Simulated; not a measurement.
Entries from a set of simulations; values are calculated unless marked as measured.

**Liquid (K,Li)2CO3 at 1100 K (180 atoms): cheaper and dearer calculations compared**

The cell holds 180 atoms: 30 C, 90 O, 23 K and 37 Li. Cell: a = 13.844 Å, b = 13.844 Å, c = 13.844 Å, α = 90.0°, β = 90.0°, γ = 90.0°. 23 K+, 37 Li+, 30 CO3 2- placed at random, at 1.85 g/cm^3; overlaps pushed apart, then 10 ps at 1500 K with harmonic planar carbonate ions with charges +1 on C and -1 on O; Joung-Cheatham ions (J. Phys. Chem. B 112, 9020 (2008)); charges of ions scaled by 0.8. Snapshot after 20 ps at 1100 K and fixed volume. The density is a measured one.

* method: Kohn-Sham DFT, PBE, PAW (set soft_2), plane waves (and 2 further levels or steps)
* program: unnamed code
* settings of one run: cutoff 420 eV, 1×1×1 k-mesh, Gaussian occupations, smearing width 0.05 eV, threads 8, repeats 1×1×1
* cost: 6 runs, 6.8 min in all on 8 threads of Intel Xeon Platinum 8259CL at 2.50GHz (Skylake/Cascade Lake), shared host (the runs of this entry)
* notes: One k-point samples the zone, so gaps and level spacings can miss the band edges. At 180 atoms the run with support functions medium takes roughly 6.3 times the time of plane waves (whose run also made extra analyses, so the like-for-like ratio is larger), in 15 SCF cycles against 11. Between filled and empty levels lie 1.99 eV (at Γ alone); a semilocal functional tends to put such gaps too low. In a disordered cell it changes from sample to sample and from frame to frame. The pressure of 5.4 GPa is that of one thermal frame, in which the classical model’s bond lengths enter as well as the volume, without the kinetic term.
* free energy per atom: -564.4534 eV/atom
* pressure: 5.39 GPa
* r.m.s. force component: 2.494 eV/Å
* spacing of highest filled and lowest empty level: 1.988 eV
* wall time of the 6 DFT runs: 6.8 min

Tightening the reference moves its forces by 2.0e-4 % with the preset high at the same cutoff, within the tolerance. No finished run tests a higher cutoff or a denser k-mesh on its own, so convergence there is open. Of the other numerical variants, support functions medium (0.24 %) stays within 1 % of the reference; cutoff 250 eV (12 %) lies over 1 %. The change to functional revPBE moves the forces by 86 meV/Å r.m.s. (3.4 %).

[Hosts, paths, dates, database ids (printed as entryN), source tags and the programs' standing remarks are cut or masked in the printed files.]
